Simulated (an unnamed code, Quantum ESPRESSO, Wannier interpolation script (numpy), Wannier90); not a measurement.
# Spin Hall response of MgCd, part 2 of 2

Aim: the intrinsic spin Hall conductivity of MgCd and its change with filling.

Quantum ESPRESSO and Wannier90; PBE, plane waves, spinors with spin–orbit coupling; Wannier interpolation.

So far. Step 2 (The state with spin–orbit coupling): The run, held to time reversal, converged; its Fermi energy lies at 10.96 eV on this program's zero.

### 7. Check of the interpolation

Level of this step: PBE plane-wave DFT on spinors with spin-orbit coupling, PseudoDojo norm-conserving fully relativistic potentials; Wannier interpolation (Wannier90).

Before any sum the model is held against the path.

The input, w.win:

```
(the same file with)
geninterp = true
```

On the command line:

```bash
> OMP_NUM_THREADS=1 postw90.x w > geninterp.out
```

The program printed:

```text
[excerpt: banners, tables of k-points and intermediate centres left out]
                                    SYSTEM
                                    ------
                              Lattice Vectors (Ang)
                    a_1     3.473096   0.000000   0.000000
                    a_2     0.000000   3.473096   0.000000
                    a_3     0.000000   0.000000   3.473096
                   Unit Cell Volume:      41.89387  (Ang^3)
                        Reciprocal-Space Vectors (Ang^-1)
                    b_1     1.809102   0.000000   0.000000
                    b_2     0.000000   1.809102   0.000000
                    b_3     0.000000   0.000000   1.809102
 *----------------------------------------------------------------------------*
 |   Site       Fractional Coordinate          Cartesian Coordinate (Ang)     |
 +----------------------------------------------------------------------------+
 | mg   1   0.50000   0.50000   0.50000   |    1.73655   1.73655   1.73655    |
 | cd   1   0.00000   0.00000   0.00000   |    0.00000   0.00000   0.00000    |
 *----------------------------------------------------------------------------*
 *-------------------------------- POSTW90 -----------------------------------*
 |  Number of Wannier Functions               :                26             |
 |  Number of electrons per state             :                 1             |
 |  Scissor shift applied to conduction bands :             0.000             |
 |  Number of valence bands                   :       not defined             |
 |  Fermi energy (eV)                         :             0.000             |
 |  Output verbosity (1=low, 5=high)          :                 1             |
 |  Timing Level (1=low, 5=high)              :                 1             |
[... cut ...]
 |  Global interpolation k-points defined     :                 F             |
 *----------------------------------------------------------------------------*
 *----------------------------------------------------------------------------*
 *------------------------Generic Band Interpolation--------------------------*
 |  Compute Properties at given k-points      :                 T             |
 |  Calculate band gradients                  :                 F             |
 |  Write data into a single file             :                 T             |
 *----------------------------------------------------------------------------*
 *---------------------------------- K-MESH ----------------------------------*
 +----------------------------------------------------------------------------+
 |                    Distance to Nearest-Neighbour Shells                    |
 |                    ------------------------------------                    |
 |          Shell             Distance (Ang^-1)          Multiplicity         |
 |          -----             -----------------          ------------         |
 +----------------------------------------------------------------------------+
 | The b-vectors are chosen automatically                                     |
 | The following shells are used:                       1                     |
 +----------------------------------------------------------------------------+
 |                        Shell   # Nearest-Neighbours                        |
 |                        -----   --------------------                        |
 |                          1               6                                 |
 +----------------------------------------------------------------------------+
 | Completeness relation is fully satisfied [Eq. (B1), PRB 56, 12847 (1997)]  |
 +----------------------------------------------------------------------------+
 |                  b_k Vectors (Ang^-1) and Weights (Ang^2)                  |
 |                  ----------------------------------------                  |
 |            No.         b_k(x)      b_k(y)      b_k(z)        w_b           |
 |            ---        --------------------------------     --------        |
 +----------------------------------------------------------------------------+
 |                           b_k Directions (Ang^-1)                          |
 |                           -----------------------                          |
 |            No.           x           y           z                         |
 |            ---        --------------------------------                     |
 +----------------------------------------------------------------------------+
 Reading restart information from file w.chk :
 written on   at 23:23:04 ... done
 *---------------------------------------------------------------------------*
 |                      Generic Band Interpolation routines                  |
 *---------------------------------------------------------------------------*
 |                                All done.                                  |
 *---------------------------------------------------------------------------*
 *===========================================================================*
 *===========================================================================*
 All done: postw90 exiting
```

Hardware: 1 MPI rank of Arm Neoverse V2, shared host.

Wannier model against the run's bands. Electronic bands along the path, in eV, zero at the Fermi level; # counts the bands kept:

```tsv
point	#1	#2	#3	#4	#5	#6	#7	#8
Γ	-8.32	-8.32	3.54	3.54	3.86	3.86	3.86	3.86
halfway	-7.46	-7.46	-0.66	-0.66	5.05	5.05	5.30	5.30
X	-5.03	-5.03	-4.61	-4.61	7.78	7.78	8.28	8.28
halfway	-4.35	-4.35	-3.66	-3.66	2.15	2.15	4.02	4.02
M	-2.06	-2.06	-1.99	-1.99	-1.91	-1.91	0.36	0.36
halfway	-6.61	-6.61	-0.10	-0.10	0.47	0.47	6.41	6.41
Γ	-8.32	-8.32	3.54	3.54	3.86	3.86	3.86	3.86
halfway	-5.77	-5.77	0.72	0.72	0.85	0.85	1.49	1.49
R	0.56	0.56	0.93	0.93	0.93	0.93	1.44	1.44
halfway	-3.61	-3.61	-2.75	-2.75	2.84	2.84	3.55	3.55
X	-5.03	-5.03	-4.61	-4.61	7.78	7.78	8.28	8.28
```

The same for DFT:

```tsv
point	#1	#2	#3	#4	#5	#6	#7	#8
Γ	-8.32	-8.32	3.54	3.54	3.86	3.86	3.86	3.86
X	-5.03	-5.03	-4.61	-4.61	6.31	6.31	6.62	6.62
M	-2.06	-2.06	-1.99	-1.99	-1.91	-1.91	0.36	0.36
Γ	-8.32	-8.32	3.54	3.54	3.86	3.86	3.86	3.86
R	0.56	0.56	0.93	0.93	0.93	0.93	1.44	1.44
X	-5.03	-5.03	-4.61	-4.61	6.31	6.31	6.62	6.62
```

Numbers from this step:

| Property | Result |
| --- | --- |
| miss along the path near the Fermi energy, r.m.s. | 0.1403 eV |
| miss along the path near the Fermi energy, largest | 0.3664 eV |

### 8. Interpolation on dense meshes

Now the model is summed over the zone. Several meshes show the convergence; the finer ones use the symmetry of the state to skip equivalent points.

A script takes Wannier90's subspace and gauge as they are, with no iterations of its own, and reads the exact spin matrices. Pairs of states closer than 0.02 eV are damped in the spin and orbital sums (the key broadening serves the optics alone). Meshes are rounded to multiples of the Wannier mesh, and the results are averaged over the point group, which imposes its zeros and equalities. The key l_leaves_out drops the listed p shells from the orbital operator. 

The input, berry.in:

```
seed = w
model = wannier90
reduce_mesh = true
fermi_energy = 10.95869
temperature = 300
threads = 2
electrons = 14
meshes = 28 28 28  60 60 60  92 92 92
outer_window = 1.25 36.78
frozen_window = 1.25 13.96
l_leaves_out = 2 4  # p shells of the metals
broadening = 0.1
```

On the command line:

```bash
> python berry.py berry.in
```

The program printed:

```text
Wannier interpolation of Berry-phase quantities

 bands 54, functions 26, k-points 64 (4 4 4), neighbours 6
 states in the outer window: 48 to 52; frozen: 12 to 24
 subspace: Omega_I = 25.0370 A^2 [...]; least singular value of the projections 3.42e-01; [...]; share on the trial orbitals 0.9695
 total spread 42.0520 A^2
   n      centre (A)                     spread (A^2)
   1    1.7365    1.7365    1.7365     2.2103
   2    1.7365    1.7365    1.7365     2.2103
   3    1.7365    1.7365    1.7365     2.1383
   4    1.7365    1.7365    1.7365     2.1383
   5    1.7365    1.7365    1.7365     2.1383
   6    1.7365    1.7365    1.7365     2.1383
[...]
sums are averaged over 96 operations of the point group (48 with time reversal)
 Fermi level of the model for 14 electrons at 300 K: 10.8656 eV (-93 meV from the typed one)
 model ready after 3 s

 anomalous Hall conductivity at the Fermi level (S/cm)
   mesh            T = 0: yz          zx          xy    |  T: yz          zx          xy       seconds   points summed
   28   28   28          0.0         0.0         0.0  |         0.0         0.0         0.0      11.6     21952
   60   60   60          0.0         0.0         0.0  |         0.0         0.0         0.0       4.2      7680
   92   92   92          0.0         0.0         0.0  |         0.0         0.0         0.0      12.1     23296
 mesh 28 28 28: spin Hall z:xy x:yz y:zx      16.2      16.2      16.2; orbital     -56.7     -56.7     -56.7; Nernst   0.000   0.000   0.000
 mesh 60 60 60: spin Hall z:xy x:yz y:zx      23.3      23.3      23.3; orbital     -57.5     -57.5     -57.5; Nernst   0.000   0.000   0.000
 mesh 92 92 92: spin Hall z:xy x:yz y:zx      22.2      22.2      22.2; orbital     -57.5     -57.5     -57.5; Nernst   0.000   0.000   0.000
 largest part removed by the averaging on the shifted mesh 28 28 28 (noise of model and mesh): ahc 0, shc 9, ohc 2

 at the Fermi level, T = 300 K: states below 14.000, density of states 0.671 /eV a cell
[...]
plasma energies xx yy zz (eV):    8.758    8.758    8.758
[...]
spin Hall conductivity ((hbar/e) S/cm); rows current, columns field
   x         0.0        0.0        0.0
             0.0        0.0       22.2
             0.0      -22.2        0.0
   y         0.0        0.0      -22.2
             0.0        0.0        0.0
            22.2        0.0        0.0
   z         0.0       22.2        0.0
           -22.2        0.0        0.0
             0.0        0.0        0.0
 orbital (atom-centred) Hall conductivity ((hbar/e) S/cm); rows current, columns field
   x         0.0        0.0        0.0
             0.0        0.0      -57.5
             0.0       57.5        0.0
   y         0.0        0.0       57.5
             0.0        0.0        0.0
           -57.5        0.0        0.0
   z         0.0      -57.5        0.0
            57.5        0.0        0.0
             0.0        0.0        0.0
[...]
done after 31 s
```

The job ended after 31 s (2 threads; peak memory 0.21 GiB).

The model misses the run's bands near the Fermi energy by more than 50 meV r.m.s. or 400 meV, so its sums are not taken as properties.

This step gave:

```
least singular value of the projections            : 0.3424
miss along the path near the Fermi energy, r.m.s.  : 0.1403 eV
miss along the path near the Fermi energy, largest : 0.3664 eV
```

### 9. Spin Hall conductivity by postw90

postw90 gives one component by its own formula, as a check of size and sign.

The input, w.win:

```
(the same file with)
berry = true
berry_task = shc
shc_method = qiao
berry_kmesh = 20 20 20
shc_alpha = 1
shc_beta = 2
shc_gamma = 3
kubo_adpt_smr = false
kubo_smr_fixed_en_width = 0.02
fermi_energy_min = 9.9587
fermi_energy_max = 11.9587
fermi_energy_step = 0.1
```

On the command line:

```bash
> OMP_NUM_THREADS=1 mpirun -n 2 postw90.x w > shc.out
```

The program printed:

```text
[excerpt: banners, tables of k-points and intermediate centres left out]
                                    SYSTEM
                                    ------
                              Lattice Vectors (Ang)
                    a_1     3.473096   0.000000   0.000000
                    a_2     0.000000   3.473096   0.000000
                    a_3     0.000000   0.000000   3.473096
                   Unit Cell Volume:      41.89387  (Ang^3)
                        Reciprocal-Space Vectors (Ang^-1)
                    b_1     1.809102   0.000000   0.000000
                    b_2     0.000000   1.809102   0.000000
                    b_3     0.000000   0.000000   1.809102
 *----------------------------------------------------------------------------*
 |   Site       Fractional Coordinate          Cartesian Coordinate (Ang)     |
 +----------------------------------------------------------------------------+
 | mg   1   0.50000   0.50000   0.50000   |    1.73655   1.73655   1.73655    |
 | cd   1   0.00000   0.00000   0.00000   |    0.00000   0.00000   0.00000    |
 *----------------------------------------------------------------------------*
 *-------------------------------- POSTW90 -----------------------------------*
 |  Number of Wannier Functions               :                26             |
 |  Number of electrons per state             :                 1             |
 |  Scissor shift applied to conduction bands :             0.000             |
 |  Number of valence bands                   :       not defined             |
 |  Fermi energy     :      21 steps from    9.959 to   11.959 eV             |
 |  Output verbosity (1=low, 5=high)          :                 1             |
 |  Timing Level (1=low, 5=high)              :                 1             |
[... cut ...]
 +----------------------------------------------------------------------------+
 | Completeness relation is fully satisfied [Eq. (B1), PRB 56, 12847 (1997)]  |
 +----------------------------------------------------------------------------+
 |                  b_k Vectors (Ang^-1) and Weights (Ang^2)                  |
 |                  ----------------------------------------                  |
 |            No.         b_k(x)      b_k(y)      b_k(z)        w_b           |
 |            ---        --------------------------------     --------        |
 +----------------------------------------------------------------------------+
 |                           b_k Directions (Ang^-1)                          |
 |                           -----------------------                          |
 |            No.           x           y           z                         |
 |            ---        --------------------------------                     |
 +----------------------------------------------------------------------------+
 Reading restart information from file w.chk :
 written on   at 23:23:04 ... done
 Reading overlaps from w.mmn in get_AA_R
 Reading spin matrices from w.spn in get_SS_R : Created
 Reading spin matrices from w.spn in get_SHC_R : Created
 Reading overlaps from w.mmn in get_SHC_R
 Properties calculated in module  b e r r y
   * Spin Hall Conductivity
     Qiao's SHC (Phys.Rev.B 98.214402)
     Fermi energy scan
 Calculation started
   k-points       wall      diff
 Interpolation grid: 20 20 20
 Using fixed smearing
       fixed smearing width    0.020 eV
 Output data files related to Spin Hall conductivity:
   * w-shc-fermiscan.dat
 All done: postw90 exiting
```

T = 0 K, mesh [20, 20, 20]. Table of spin Hall conductivity, z:xy by shift of the Fermi energy, zero at the Fermi energy typed for the model:

```tsv
shift of the Fermi energy (eV)	spin Hall conductivity, z:xy ((hbar/e) S/cm)
-1.000	128
-0.900	21.7
-0.800	5.2
-0.700	70
-0.600	33.9
-0.500	5.9
-0.400	1.4
-0.300	40.5
-0.200	0.1
-0.100	-31.2
0.000	-84.9
0.100	-549
0.200	-796
0.300	-1222
0.400	-3.4
0.500	-129
0.600	9.8
0.700	-42.9
0.800	-1251
0.900	-155
1.000	-212
```

The scan is centred on the Fermi energy typed for the model. At zero temperature and on this coarse mesh it is a rough check.

### 10. Results

| Item | Value |
| --- | --- |
| Hall conductivities | none obtained |

**Reading.** No Hall value is taken from this chain: the model missed its limits, as told above.

[Logs and program files are shortened in this print: banners, set-up blocks, solver, clock and traceback lines can be left out without a mark of their own.]

[Logs are printed without paths, hosts, clocks, repeated set-up lines and the standing remarks that a program may print on its own settings, such as how far it seeks lower states.]

[Hosts, paths, dates, database ids (printed as entryN), source tags and the programs' standing remarks are cut or masked in the printed files.]

[Where a cell is said to come from a database of computed structures, the database is the Materials Project.]

[Lattice constants of own cells that a recipe calls measured were typed without a cited source.]

[This study's Quantum ESPRESSO runs used version 7.5.]
